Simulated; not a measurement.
## TePb: lattice thermal conductivity, full xx against temperature, fitted and tested on a withheld row

System: TePb, 1 Te and 1 Pb in the cell, space group Fm-3m. Cell as run: a = 4.512, b = 4.512, c = 4.512 Å, angles 60.0, 60.0, 60.0°, 2 atoms. From the study “Heat carried by phonons in TePb (Fm-3m)”.

Method: DFT LDA, scalar-relativistic, plane waves, PAW; PAW set soft_1. Settings shared by all rows: cutoff 420 eV, 12×12×12 k-mesh, fixed occupations, search for lower states off, third order supercell 3×3×3, pair cutoff 4.662 Å, distances inside cutoff 2, atoms in the supercell 54, q-mesh of the transport sums 17×17×17, isotopes natural, dipole term asked on, 6×6×6 q-mesh, PAW set soft 1. A measured thermal conductivity near room temperature is 2.4 W/m/K (arxiv:2001.07070); the calculated 4.65 W/m/K differs by +94 %. The relaxed cell is 4 % smaller in volume than the database cell, which stiffens most phonons and usually raises κ; no run here tested that. Four-phonon, defect and boundary scattering, which are left out, would lower the calculated value; thermal expansion is left out too. The conductivities include the coherence part between close branches; the shares for grains, isotopes, branches and paths are of the relaxation-time populations alone.

Computed values, one withheld:

| temperature (K) | lattice thermal conductivity, full xx (W/m/K) |
| --- | --- |
| 100 | 13.62 |
| 150 | 9.13 |
| 200 | 6.89 |
| 300 | 4.65 |
| 400 | 3.52 |
| 500 | 2.84 |
| 600 | ? |
| 800 | 1.83 |

**Question.** Fit the rows given and predict the lattice thermal conductivity, full xx at temperature = 600 K.

**Law.** When phonons scatter mainly on other phonons, their number grows with T and κ falls roughly as 1/T at high temperature, a straight line of ln κ against ln T. Only rows from 300 K up are used. In symbols, ln κ = c0 + c1 ln T, with lattice thermal conductivity, full xx in W/m/K.

**Fit.** Least squares on 4 rows: the means are 6.14863 for ln T and 1.11088 for ln κ; the sums about the means are Sxx = 0.514179 and Sxy = -0.488639. So c1 = Sxy/Sxx = -0.95033 and c0 = 1.11088 − c1 × 6.14863 = 6.9541.

| temperature (K) | ln T | ln κ | computed | fit | computed − fit |
| --- | --- | --- | --- | --- | --- |
| 300 | 5.7038 | 1.5369 | 4.65 | 4.635 | 0.015 |
| 400 | 5.9915 | 1.2585 | 3.52 | 3.526 | -0.006 |
| 500 | 6.2146 | 1.0438 | 2.84 | 2.852 | -0.012 |
| 800 | 6.6846 | 0.6043 | 1.83 | 1.825 | 0.005 |

The exponent is c1 = -0.95, against −1 for the simple law.

**Prediction.** At temperature = 600 K, ln T = 6.3969, the fit gives ln κ = 0.8749, so the law predicts 2.399 W/m/K. The computed value is 2.39 W/m/K, 0.009 below the prediction (0.4 % of it). The row lies between fitted rows, so this is an interpolation.

Measured cost: 9.9 min on 1 × NVIDIA GB200 (shared by up to 2 runs) with 18 threads of Arm Neoverse V2, shared host (finite-displacement phonons and thermal conductivity, LDA, TePb, 2 atoms in the unit cell, k-mesh 12×12×12, cutoff 420 eV, q-mesh 6×6×6, third-order supercell 3×3×3, dense mesh 17×17×17).

[Hosts, paths, dates, database ids (printed as entryN), source tags and the programs' standing remarks are cut or masked in the printed files.]

[A step with changed settings may run another functional than the one named; its input shows which.]
